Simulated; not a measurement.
## Charge state 0 of Se_N in AlN (F-43m)

One charge state (0) of a substitutional impurity in AlN (F-43m), run in a cell of 54 host atoms with 1 N taken out and 1 Se put in.

Main program and level: unnamed code; plane-wave PAW DFT, r2SCAN; relaxation and single points of a defect supercell.

**1. Set-up**

The cell holds 54 atoms: 27 Al, 26 N and 1 Se. Its edges and angles: a = 9.269 Å, b = 9.269 Å, c = 9.269 Å, α = 60.0°, β = 60.0°, γ = 60.0°. It derives from AlN (space group F-43m). Nearest the centre at fractional (0.417, 0.417, 0.417): Se28 at 0.00 Å, Al29 at 1.89 Å, Al45 at 1.89 Å, Al33 at 1.89 Å, Al27 at 1.89 Å, N30 at 3.09 Å, N24 at 3.09 Å, N12 at 3.09 Å.

Coordinates:

```xyz
54
Lattice="0.0000 6.5542 6.5542 6.5542 0.0000 6.5542 6.5542 6.5542 0.0000" Properties=species:S:1:pos:R:3 pbc="T T T"
Al    0.0000    0.0000    0.0000
N     1.0924    1.0924    1.0924
Al    2.1847    2.1847    0.0000
N     3.2771    3.2771    1.0924
Al    4.3695    4.3695    0.0000
N     5.4618    5.4618    1.0924
Al    2.1847    0.0000    2.1847
N     3.2771    1.0924    3.2771
Al    4.3695    2.1847    2.1847
N     5.4618    3.2771    3.2771
Al    6.5542    4.3695    2.1847
N     7.6466    5.4618    3.2771
Al    4.3695    0.0000    4.3695
N     5.4618    1.0924    5.4618
Al    6.5542    2.1847    4.3695
N     7.6466    3.2771    5.4618
Al    8.7389    4.3695    4.3695
N     9.8313    5.4618    5.4618
Al    0.0000    2.1847    2.1847
N     1.0924    3.2771    3.2771
Al    2.1847    4.3695    2.1847
N     3.2771    5.4618    3.2771
Al    4.3695    6.5542    2.1847
N     5.4618    7.6466    3.2771
Al    2.1847    2.1847    4.3695
N     3.2771    3.2771    5.4618
Al    4.3695    4.3695    4.3695
Se    5.4618    5.4618    5.4618
Al    6.5542    6.5542    4.3695
N     7.6466    7.6466    5.4618
Al    4.3695    2.1847    6.5542
N     5.4618    3.2771    7.6466
Al    6.5542    4.3695    6.5542
N     7.6466    5.4618    7.6466
Al    8.7389    6.5542    6.5542
N     9.8313    7.6466    7.6466
Al    0.0000    4.3695    4.3695
N     1.0924    5.4618    5.4618
Al    2.1847    6.5542    4.3695
N     3.2771    7.6466    5.4618
Al    4.3695    8.7389    4.3695
N     5.4618    9.8313    5.4618
Al    2.1847    4.3695    6.5542
N     3.2771    5.4618    7.6466
Al    4.3695    6.5542    6.5542
N     5.4618    7.6466    7.6466
Al    6.5542    8.7389    6.5542
N     7.6466    9.8313    7.6466
Al    4.3695    4.3695    8.7389
N     5.4618    5.4618    9.8313
Al    6.5542    6.5542    8.7389
N     7.6466    7.6466    9.8313
Al    8.7389    8.7389    8.7389
N     9.8313    9.8313    9.8313
```

Screening for the image-charge correction: ε∞ = 4.64, ε0 = 8.51, computed on the host (DFPT, PBEsol, on the r2SCAN cell), and a cell off the functional's own equilibrium shifts the ionic part.

The cell's shortest repeat is 9.3 Å.

Spin is on, and the cell's moment is fixed at 1 μB.

**2. Geometry, r2SCAN**

Each atom starts 0.05 Å or so off its site in a random direction: a symmetric start keeps its symmetry, and would miss off-centre moves and Jahn–Teller distortions. Forces are taken at one point at (¼, ¼, ¼). The electron count is odd, so at least one spin is unpaired; this run locks the moment at 1 μB.

File q0_M1.relax/input.yaml:

```yaml
crystal:
  lattice:
    - [0.0, 2.18472995, 2.18472995]
    - [2.18472995, 0.0, 2.18472995]
    - [2.18472995, 2.18472995, 0.0]
  atoms:
    - { symbol: Al, position: [0.0, 0.0, 0.0] }
    - { symbol: "N", position: [0.25, 0.25, 0.25] }
  supercell: [3, 3, 3]
  defects: [{ substitution: { at: 27, symbol: Se } }]
basis:
  ecutwfc: 500
  xc_grid: 2
hamiltonian:
  xc: r2scan
  pseudopotentials: { kind: paw, paw: { folder: soft_1 } }
kpoints:
  mp_grid: { grid: [1, 1, 1], shift: [0.25, 0.25, 0.25] }
magnetization:
  spin_polarized: true
  initial_magnetization: 1
  spin_locking: { lock_magnetization: hard }
scf:
  occupations: { method: fixed }
  max_iter: 60
output:
  forces: true
  charged_corrections: { epsilon: 4.64, static_epsilon: 8.51 }
relax:
  f_tol: 0.02
  max_steps: 80
  random_displacement: { amplitude: 0.05, seed: 5301 }
checkpoint:
  write: "../q0_M1.relax.run"
  compress: false
  write_wavefunctions: true
  write_every: 100000
```

The run is started by

```bash
$ dft run input.yaml --threads 4 --pin off --max-ram 7536MiB --backend cpu --events-out ev --progress --plain --runs-dir out
```

Numbers of over 12 decimals in the logs are rounded to 6 here.

The log of the run:

```text
[... repeated set-up lines and file paths are left out, and long positions are rounded to six places ...]
Warning: This run holds its total moment fixed (magnetization.spin_locking.lock_magnetization: hard) and mixes its density by anderson or broyden (scf.mixing.algorithm, typed or taken by auto). [...]
Engine: dft, aarch64-unknown-linux-gnu
Pseudopotentials: kind: paw
Pseudopotential: Al, paw, valence charge 3, recommended cutoff 500 eV (meta_gga), soft_1/Al.paw
Pseudopotential: N, paw, valence charge 5, recommended cutoff 500 eV (meta_gga), soft_1/N.paw
Pseudopotential: Se, paw, valence charge 16, recommended cutoff 500 eV (meta_gga), soft_1/Se.paw
Functional definition: r2SCAN
  parameter k0 = 0.174
  parameter k1 = 0.065
  parameter a1 = 4.9479
  exchange = r2scan_x(k0 = k0, k1 = k1, a1 = a1)
  correlation = r2scan_c
Crystal: 54 atoms, lattice volume = 563.102 Å³
Basis set: ecut = 500 eV, 14331 PW (Γ), exchange–correlation on 144×144×144 points (8 copies of the dense FFT grid, shifted against one another)
Bands: 168, of which v1, the nominal top of the filled ones, is band 114 counted from 1 (113 counted from 0)
Symmetry: 1 space group operations
k-points: 1
Non-local potential: Al, projectors of the file, l = 0: 2, l = 1: 2, l = 2: 1
Non-local potential: N, projectors of the file, l = 0: 2, l = 1: 2, l = 2: 1
Non-local potential: Se, projectors of the file, l = 0: 2, l = 1: 2, l = 2: 3, l = 3: 1
PAW form: soft (Blöchl's): semilocal exchange-correlation on the pseudo side does not see the compensation charge
PAW frozen core: Al, regenerated for the run's functional (the file was generated under x = pbe(κ = 0.804, μ = 0.219515), c = pbe(β = 0.066725))
PAW frozen core: N, regenerated for the run's functional (the file was generated under x = pbe(κ = 0.804, μ = 0.219515), c = pbe(β = 0.066725))
PAW frozen core: Se, regenerated for the run's functional (the file was generated under x = pbe(κ = 0.804, μ = 0.219515), c = pbe(β = 0.066725))
PAW one-centre angular grid: Al, 302 points (default); XC on 160 Gauss nodes
PAW one-centre angular grid: N, 302 points (default); XC on 160 Gauss nodes
PAW one-centre angular grid: Se, 590 points (default); XC on 160 Gauss nodes
Initial density: superposition of atomic densities (chi_scale 0.1, normalization cell, long waves kept (reshape's long-wave potential 0.32 eV rms))
Starting moments: Σ|m| = 1 μB on 54 of 54 sites
Initial wavefunctions: pseudopotential atomic-orbital guess
Functional: x = r2scan, c = r2scan; τ floored in thin density (d = 2e-4 eV/Å³)
SCF iter   1: F=—  HF=-30170.056768 eV  |F-HF|=—  |Δ(HF+E_count)|=         —  Δρ=6.69e-2 (↑6.58e-2 ↓6.69e-2)  dr2=1.23e2  dr2_τ=3.57e0  dr2_m=4.40e-2  M=1.000 μB ∫|m|=1.006 μB  β_m=1.20  ethr=3.10e-3  ⟨swp⟩=5.0  Hψ=1152  notcnv=0  defer=104
preconditioner: auto → Resta (q_TF=auto, 2.345 Å⁻¹)  ε∞=3.3  [insulator: Δε(μ)=0.038 eV  Ē_g=15.221 eV  n_scr=112 (ndim 8)  ℏωp=23.1 eV  f_vac=0.000  ε∞_Penn≈3.3]
spin=Collinear: Resta preconditioning applied to the charge; magnetization (m = ρ↑ − ρ↓) channel mixes plain (no charge-response kernel on spin).
SCF iter   2: F=—  HF=-30146.620450 eV  |F-HF|=—  |Δ(HF+E_count)|=    2.34e1  Δρ=3.50e-2 (↑3.50e-2 ↓3.50e-2)  dr2=3.43e1  dr2_τ=2.71e-1  dr2_m=1.36e-3  M=1.000 μB ∫|m|=1.105 μB  β_m=1.20  ethr=3.10e-3  ⟨swp⟩=3.0  Hψ=584  notcnv=0  defer=104  κ⁻¹=1.0e0(r=1)
SCF iter   3: F=—  HF=-30142.611479 eV  |F-HF|=—  |Δ(HF+E_count)|=    4.01e0  Δρ=1.77e-2 (↑1.77e-2 ↓1.77e-2)  dr2=4.61e0  dr2_τ=4.56e-2  dr2_m=7.48e-4  M=1.000 μB ∫|m|=1.146 μB  β_m=1.20  ethr=3.10e-3  ⟨swp⟩=2.5  Hψ=520  notcnv=0  defer=104  κ⁻¹=6.2e-2(r=2)
SCF iter   4: F=—  HF=-30143.012844 eV  |F-HF|=—  |Δ(HF+E_count)|=   4.01e-1  Δρ=1.15e-2 (↑1.15e-2 ↓1.15e-2)  dr2=1.56e0  dr2_τ=2.19e-2  dr2_m=2.51e-4  M=1.000 μB ∫|m|=1.140 μB  β_m=1.20  ethr=2.03e-3  ⟨swp⟩=2.0  Hψ=305  notcnv=0  defer=103  κ⁻¹=7.1e-3(r=3)
SCF iter   5: F=—  HF=-30143.150488 eV  |F-HF|=—  |Δ(HF+E_count)|=   1.38e-1  Δρ=1.69e-3 (↑1.69e-3 ↓1.54e-3)  dr2=5.85e-2  dr2_τ=6.82e-4  dr2_m=4.14e-4  M=1.000 μB ∫|m|=1.132 μB  β_m=1.20  ethr=6.86e-4  ⟨swp⟩=2.5  Hψ=462  notcnv=0  defer=105  κ⁻¹=7.8e-5(r=4)
SCF iter   6: F=—  HF=-30143.151140 eV  |F-HF|=—  |Δ(HF+E_count)|=   6.52e-4  Δρ=1.20e-3 (↑1.20e-3 ↓9.46e-4)  dr2=3.24e-2  dr2_τ=1.58e-4  dr2_m=2.54e-4  M=1.000 μB ∫|m|=1.135 μB  β_m=1.20  ethr=2.58e-5  ⟨swp⟩=2.5  Hψ=574  notcnv=0  defer=105  κ⁻¹=5.9e-5(r=5)
SCF iter   7: F=—  HF=-30143.154799 eV  |F-HF|=—  |Δ(HF+E_count)|=   3.66e-3  Δρ=9.39e-4 (↑9.39e-4 ↓6.66e-4)  dr2=2.37e-2  dr2_τ=3.81e-5  dr2_m=1.54e-4  M=1.000 μB ∫|m|=1.143 μB  β_m=1.20  ethr=1.43e-5  ⟨swp⟩=3.0  Hψ=465  notcnv=0  defer=105  κ⁻¹=9.6e-6(r=6)
SCF iter   8: F=—  HF=-30143.154292 eV  |F-HF|=—  |Δ(HF+E_count)|=   5.07e-4  Δρ=7.79e-4 (↑7.79e-4 ↓5.90e-4)  dr2=1.73e-2  dr2_τ=5.30e-5  dr2_m=9.13e-5  M=1.000 μB ∫|m|=1.140 μB  β_m=1.20  ethr=1.04e-5  ⟨swp⟩=3.5  Hψ=466  notcnv=0  defer=105  κ⁻¹=5.4e-6(r=7)
SCF iter   9: F=—  HF=-30143.151440 eV  |F-HF|=—  |Δ(HF+E_count)|=   2.85e-3  Δρ=4.64e-4 (↑4.64e-4 ↓4.48e-4)  dr2=5.43e-3  dr2_τ=1.76e-5  dr2_m=1.69e-4  M=1.000 μB ∫|m|=1.149 μB  β_m=1.20  ethr=7.62e-6  ⟨swp⟩=3.5  Hψ=628  notcnv=0  defer=105  κ⁻¹=5.4e-6(r=8)
SCF iter  10: F=—  HF=-30143.152928 eV  |F-HF|=—  |Δ(HF+E_count)|=   1.49e-3  Δρ=2.29e-4 (↑2.29e-4 ↓1.78e-4)  dr2=5.16e-4  dr2_τ=7.12e-6  dr2_m=1.07e-4  M=1.000 μB ∫|m|=1.137 μB  β_m=1.20  ethr=2.39e-6  ⟨swp⟩=3.0  Hψ=658  notcnv=0  defer=105  κ⁻¹=1.5e-5(r=8)
SCF iter  11: F=—  HF=-30143.153480 eV  |F-HF|=—  |Δ(HF+E_count)|=   5.52e-4  Δρ=1.70e-4 (↑1.70e-4 ↓7.85e-5)  dr2=4.02e-4  dr2_τ=1.59e-6  dr2_m=3.95e-5  M=1.000 μB ∫|m|=1.143 μB  β_m=1.20  ethr=2.27e-7  ⟨swp⟩=3.5  Hψ=556  notcnv=0  defer=105  κ⁻¹=4.5e-5(r=8)
SCF iter  12: F=—  HF=-30143.153654 eV  |F-HF|=—  |Δ(HF+E_count)|=   1.74e-4  Δρ=1.52e-4 (↑1.52e-4 ↓6.10e-5)  dr2=3.49e-4  dr2_τ=9.45e-7  dr2_m=2.90e-5  M=1.000 μB ∫|m|=1.144 μB  β_m=1.20  ethr=1.77e-7  ⟨swp⟩=3.0  Hψ=473  notcnv=0  defer=105  κ⁻¹=5.9e-6(r=8)
SCF iter  13: F=—  HF=-30143.153938 eV  |F-HF|=—  |Δ(HF+E_count)|=   2.84e-4  Δρ=9.86e-5 (↑9.86e-5 ↓4.32e-5)  dr2=1.44e-4  dr2_τ=4.41e-7  dr2_m=1.29e-5  M=1.000 μB ∫|m|=1.144 μB  β_m=1.20  ethr=1.54e-7  ⟨swp⟩=3.0  Hψ=634  notcnv=0  defer=105  κ⁻¹=2.0e-4(r=8)
SCF iter  14: F=—  HF=-30143.154136 eV  |F-HF|=—  |Δ(HF+E_count)|=   1.98e-4  Δρ=5.25e-5 (↑5.25e-5 ↓2.81e-5)  dr2=4.15e-5  dr2_τ=1.55e-7  dr2_m=2.74e-6  M=1.000 μB ∫|m|=1.142 μB  β_m=1.20  ethr=6.34e-8  ⟨swp⟩=3.5  Hψ=691  notcnv=0  defer=105  κ⁻¹=1.5e-4(r=8)
[...]
relax step   6: F+E_penalty+E_count = -30152.61979254 eV  Δ(F+E_penalty+E_count) = -2.983e-1 eV  max|allowed force component| = 5.261e-1 eV/Å  Δτ_max = 0.1451 Å  (7 SCF iters, dr2 threshold 1.00e-4 eV, accepted)
relax step   7: F+E_penalty+E_count = -30152.64859734 eV  Δ(F+E_penalty+E_count) = -2.880e-2 eV  max|allowed force component| = 1.893e-1 eV/Å  Δτ_max = 0.0358 Å  (7 SCF iters, dr2 threshold 3.06e-5 eV, accepted)
relax step   8: F+E_penalty+E_count = -30152.65500678 eV  Δ(F+E_penalty+E_count) = -6.409e-3 eV  max|allowed force component| = 2.779e-2 eV/Å  Δτ_max = 0.0140 Å  (7 SCF iters, dr2 threshold 3.96e-6 eV, accepted)
SCF iter   1: F=—  HF=-30152.655576 eV  |F-HF|=—  |Δ(HF+E_count)|=         —  Δρ=9.14e-5 (↑8.81e-5 ↓9.14e-5)  dr2=1.81e-4  dr2_τ=1.18e-4  dr2_m=9.27e-7  M=1.000 μB ∫|m|=1.096 μB  β_m=1.20  ethr=1.47e-6  ⟨swp⟩=4.0  Hψ=653  notcnv=0  defer=105
SCF iter   2: F=—  HF=-30152.655557 eV  |F-HF|=—  |Δ(HF+E_count)|=   1.91e-5  Δρ=6.61e-5 (↑6.61e-5 ↓6.57e-5)  dr2=9.49e-5  dr2_τ=2.61e-7  dr2_m=3.14e-8  M=1.000 μB ∫|m|=1.096 μB  β_m=1.20  ethr=7.96e-8  ⟨swp⟩=2.0  Hψ=517  notcnv=0  defer=100  κ⁻¹=1.0e0(r=1)
SCF iter   3: F=—  HF=-30152.655308 eV  |F-HF|=—  |Δ(HF+E_count)|=   2.49e-4  Δρ=3.01e-5 (↑2.98e-5 ↓3.01e-5)  dr2=1.67e-5  dr2_τ=9.32e-8  dr2_m=3.24e-8  M=1.000 μB ∫|m|=1.096 μB  β_m=1.20  ethr=4.18e-8  ⟨swp⟩=2.0  Hψ=405  notcnv=0  defer=96  κ⁻¹=2.2e-1(r=2)
SCF iter   4: F=—  HF=-30152.655308 eV  |F-HF|=—  |Δ(HF+E_count)|=   1.95e-7  Δρ=1.27e-5 (↑1.23e-5 ↓1.27e-5)  dr2=2.40e-6  dr2_τ=1.47e-8  dr2_m=5.06e-9  M=1.000 μB ∫|m|=1.096 μB  β_m=1.20  ethr=7.36e-9  ⟨swp⟩=2.0  Hψ=463  notcnv=0  defer=96  κ⁻¹=3.5e-3(r=3)
SCF iter   5: F=—  HF=-30152.655309 eV  |F-HF|=—  |Δ(HF+E_count)|=   4.74e-7  Δρ=5.36e-6 (↑5.36e-6 ↓4.53e-6)  dr2=2.95e-7  dr2_τ=2.65e-9  dr2_m=9.49e-9  M=1.000 μB ∫|m|=1.096 μB  β_m=1.20  ethr=1.06e-9  ⟨swp⟩=2.0  Hψ=405  notcnv=0  defer=96  κ⁻¹=1.0e-3(r=4)
SCF iter   6: F=—  HF=-30152.655309 eV  |F-HF|=—  |Δ(HF+E_count)|=   7.12e-8  Δρ=2.23e-6 (↑1.95e-6 ↓2.23e-6)  dr2=5.58e-8  dr2_τ=5.55e-10  dr2_m=9.47e-10  M=1.000 μB ∫|m|=1.096 μB  β_m=1.20  ethr=4.41e-11  ⟨swp⟩=3.5  Hψ=799  notcnv=0  κ⁻¹=3.5e-4(r=5)
SCF iter   7: F=-30152.655309 eV  HF=-30152.655309 eV  |F-HF|=6.16e-9  |Δ(HF+E_count)|=   1.47e-8  Δρ=7.36e-7 (↑7.33e-7 ↓7.36e-7)  dr2=7.74e-9  dr2_τ=8.55e-11  dr2_m=1.48e-10  M=1.000 μB ∫|m|=1.096 μB  ethr=2.46e-11  ⟨swp⟩=3.0  Hψ=794  notcnv=0
SCF 9 converged in 7 iterations: F = -30152.655309 eV  dr2 = 7.74e-9
relax step   9: F+E_penalty+E_count = -30152.65530887 eV  Δ(F+E_penalty+E_count) = -3.021e-4 eV  max|allowed force component| = 7.986e-3 eV/Å  Δτ_max = 0.0041 Å  (7 SCF iters, accepted)
NSCF: frozen V_eff on 1 k-points
the band table was solved once a step of the walk had ended and its energy, with any forces and stress, was formed, with the checks that follow a solve (1876 applications of the Hamiltonian). They found nothing against the state; [...]
iter 1 solved again at ethr=3.41e-12 eV; its pass at ethr=3.10e-3 eV (dr2=7.75e-9 eV) is discarded
SCF iter   1: F=—  HF=-30152.655309 eV  |F-HF|=—  |Δ(HF+E_count)|=         —  Δρ=7.36e-7 (↑7.33e-7 ↓7.36e-7)  dr2=7.74e-9  dr2_τ=8.54e-11  dr2_m=1.48e-10  M=1.000 μB ∫|m|=1.096 μB  β_m=1.20  ethr=3.41e-12  ⟨swp⟩=1.0  Hψ=940  notcnv=0
SCF iter   2: F=-30152.655309 eV  HF=-30152.655309 eV  |F-HF|=3.81e-9  |Δ(HF+E_count)|=   4.26e-9  Δρ=5.35e-7 (↑5.28e-7 ↓5.35e-7)  dr2=4.09e-9  dr2_τ=4.20e-11  dr2_m=7.16e-12  M=1.000 μB ∫|m|=1.096 μB  ethr=3.41e-12  ⟨swp⟩=2.5  Hψ=572  notcnv=0
SCF 10 converged in 2 iterations: F = -30152.655309 eV  dr2 = 4.09e-9
NSCF: frozen V_eff on 1 k-points
the band table was solved once a step of the walk had ended and its energy, with any forces and stress, was formed, with the checks that follow a solve (1277 applications of the Hamiltonian). They found nothing against the state; [...]
SCF converged after 2 iterations
Stability not checked: this state was not tested for a lower state beside it, because the mixer in use, unlike msr1, does not test its closes by its own steps (another_mixer; see scf.mixing.algorithm and scf.lower_state_search)
Magnetization: 1.0000 μB (114.0000 up, 113.0000 down)
Absolute magnetization: 1.1002 μB (∫|ρ↑−ρ↓|, with the PAW one-centre terms)
Spin contamination: 0.0039 ħ² per cell (⟨S²⟩ above its minimum at these occupations)
Per-site moments (μB) at R_I (Å): [(0.00128716, 0.773891), (0.029747, 0.766982), (0.00197924, 0.762654), [... 51 left out ...]
Free energy (F): -30152.655309 eV
Harris-Foulkes:  -30152.655309 eV  (|F-HF|=3.81e-9)
Internal energy: -30152.655309 eV  (E = F + TS)
E sigma→0 (E₀):  -30152.655309 eV
Fermi energy:    10.453802 (↑ 10.453802, ↓ 7.421398) eV
--- Per-component energies (eV) ---
  E_band       = -1.710458
  E_kinetic    = 4279.079265
  E_local      = -8494.281844  (includes V_loc(G=0)·N_el)
  E_nonlocal   = 790.010357
  E_hartree    = 3653.993968
  E_xc         = -2632.312558
  E_vxc        = -3210.233125  (∫ρ·V_xc dr)
  E_paw        = -18348.632869  (= ΣΔE_a)
  E_vpaw       = -844.027445  (= ΣTr[D̂ρ^β])
  E_aug_tail   = -0.000161  (compensation charges beyond the density's cutoff)
  E_vtau       = 169.754762  (kinetic-family band-sum trace: ∫τ·v_τ [+ j·A + Jᵃ·Aᵃ] dr)
  E_ewald      = -9396.355104
  E_core_change = -4.156364  (= ΣΔE_core)
  E_smearing   = -0.000000  (= −TS)
  E_closure    = 0.000000  (closes the sum)
  Σ components = -30152.655309   (vs F -30152.655309, Δ=0.00e0)
--- Forces (eV/Å), atoms counted from 1 ---
  atom   1  Al     0.00061553    -0.00045017     0.00072998
  atom   2  N      0.00152648     0.00085971    -0.00366369
  [... 9 atoms left out ...]
  atom  12  N     -0.00034171     0.00019183     0.00277782
  [... 3 atoms left out ...]
  atom  16  N      0.00088709     0.00250404    -0.00061880
  [... 10 atoms left out ...]
  atom  27  Al     0.00073784     0.00124898    -0.00311956
  atom  28  Se     0.00004104    -0.00057441     0.00052160
  atom  29  Al    -0.00363540    -0.00699449    -0.00803015
  atom  30  N     -0.00052210     0.00010841    -0.00268314
  [... 2 atoms left out ...]
  atom  33  Al    -0.00079379    -0.00132065     0.00545479
  atom  34  N      0.00153444    -0.00026766    -0.00060348
  [... 10 atoms left out ...]
  atom  45  Al    -0.00310577    -0.00261126     0.00539420
  atom  46  N     -0.00002727     0.00127893    -0.00108032
  [... 8 atoms left out ...]
  max |Σ_I F_I| component: 1.53e-2 eV/Å
--- Band table (eV) ---
  k-point 0 ↑: bands = ["-39.2809", "-39.2754", "-39.2664", "-39.2584", [... 160 left out ...] "18.5179", "18.7606", "18.8815", "19.0115"]
  k-point 0 ↓: bands = ["-39.2810", "-39.2754", "-39.2666", "-39.2584", [... 160 left out ...] "18.5345", "18.8704", "18.9474", "19.0365"]
--- Relaxed structure (9 steps of the walk, 9 accepted, 0 SCFs on fresh bases) ---
  F+E_penalty+E_count = -30152.65530887 eV   max|allowed force component| = 7.986e-3 eV/Å
  atoms:
    - { symbol: Al, position: [-0.000948, 1.0162939138520885e-5, 6.092965015142129e-5] }
    - { symbol: N, position: [0.078958, 0.079941, 0.088053] }
    [... 9 atoms left out ...]
    - { symbol: N, position: [0.073550, 0.422463, 0.749737] }
    [... 3 atoms left out ...]
    - { symbol: N, position: [0.078735, 0.755246, 0.415772] }
    [... 10 atoms left out ...]
    - { symbol: Al, position: [0.319390, 0.320363, 0.315797] }
    - { symbol: Se, position: [0.413266, 0.414227, 0.425262] }
    - { symbol: Al, position: [0.311923, 0.312865, 0.729457] }
    - { symbol: N, position: [0.421212, 0.422201, 0.749507] }
    [... 2 atoms left out ...]
    - { symbol: Al, position: [0.319650, 0.710664, 0.316122] }
    - { symbol: N, position: [0.416807, 0.755235, 0.416150] }
    [... 10 atoms left out ...]
    - { symbol: Al, position: [0.709698, 0.320612, 0.316145] }
    - { symbol: N, position: [0.754253, 0.417791, 0.416158] }
    [... 8 atoms left out ...]
```

It took 3.3 min on 4 threads of Arm Neoverse V1, shared host; peak memory 1.9 GiB.

Relaxation path:

```
step  energy less that of the first step (eV)  largest force component (eV/Å)
   1                                   0.0000                          8.6789
   2                                  -6.8399                          2.9736
   3                                  -8.2184                          1.8466
   4                                  -9.1283                          0.8955
   5                                  -9.1673                          1.5827
   6                                  -9.4656                          0.5261
   7                                  -9.4944                          0.1893
   8                                  -9.5008                          0.0278
   9                                  -9.5011                          0.0080
```

The atoms that moved most (Å, from the sites as typed, ahead of the random displacement, the mean shift of all atoms taken out):

| atom | dx | dy | dz | length |
| --- | --- | --- | --- | --- |
| Al29 | 0.277 | 0.277 | -0.277 | 0.480 |
| Al27 | -0.201 | -0.201 | -0.179 | 0.335 |
| Al45 | -0.197 | 0.175 | 0.196 | 0.328 |
| Al33 | 0.175 | -0.197 | 0.196 | 0.328 |
| Al25 | -0.050 | -0.050 | -0.053 | 0.088 |
| Al19 | 0.046 | -0.048 | 0.045 | 0.080 |
| Al7 | -0.048 | 0.046 | 0.045 | 0.080 |
| N30 | 0.032 | 0.032 | 0.063 | 0.078 |

The largest force component ends at 0.0080 eV/Å, within the tolerance of 0.02 eV/Å. The energy fell by 9.50 eV, counted from the randomly displaced start.

Neighbours of Se28 at the end:

```
atom  distance (Å)
Al45         2.245
Al33         2.245
Al27         2.251
Al29         2.302
 N12         3.080
 N24         3.080
 N30         3.081
 N22         3.129
 N10         3.129
 N40         3.132
 N16         3.132
 N46         3.136
 N34         3.136
```

(Part 1 of 2 ends here.)

[Logs are printed without paths, hosts, clocks, repeated set-up lines and the standing remarks that a program may print on its own settings, such as how far it seeks lower states.]

[Hosts, paths, dates, database ids (printed as entryN), source tags and the programs' standing remarks are cut or masked in the printed files.]

[A defect's name tells the site on which it was built; relaxed atoms can leave that site.]

[For some hosts the program warned that the k-mesh of the response run may be too coarse for force constants and the static dielectric constant; such warnings are not shown here.]
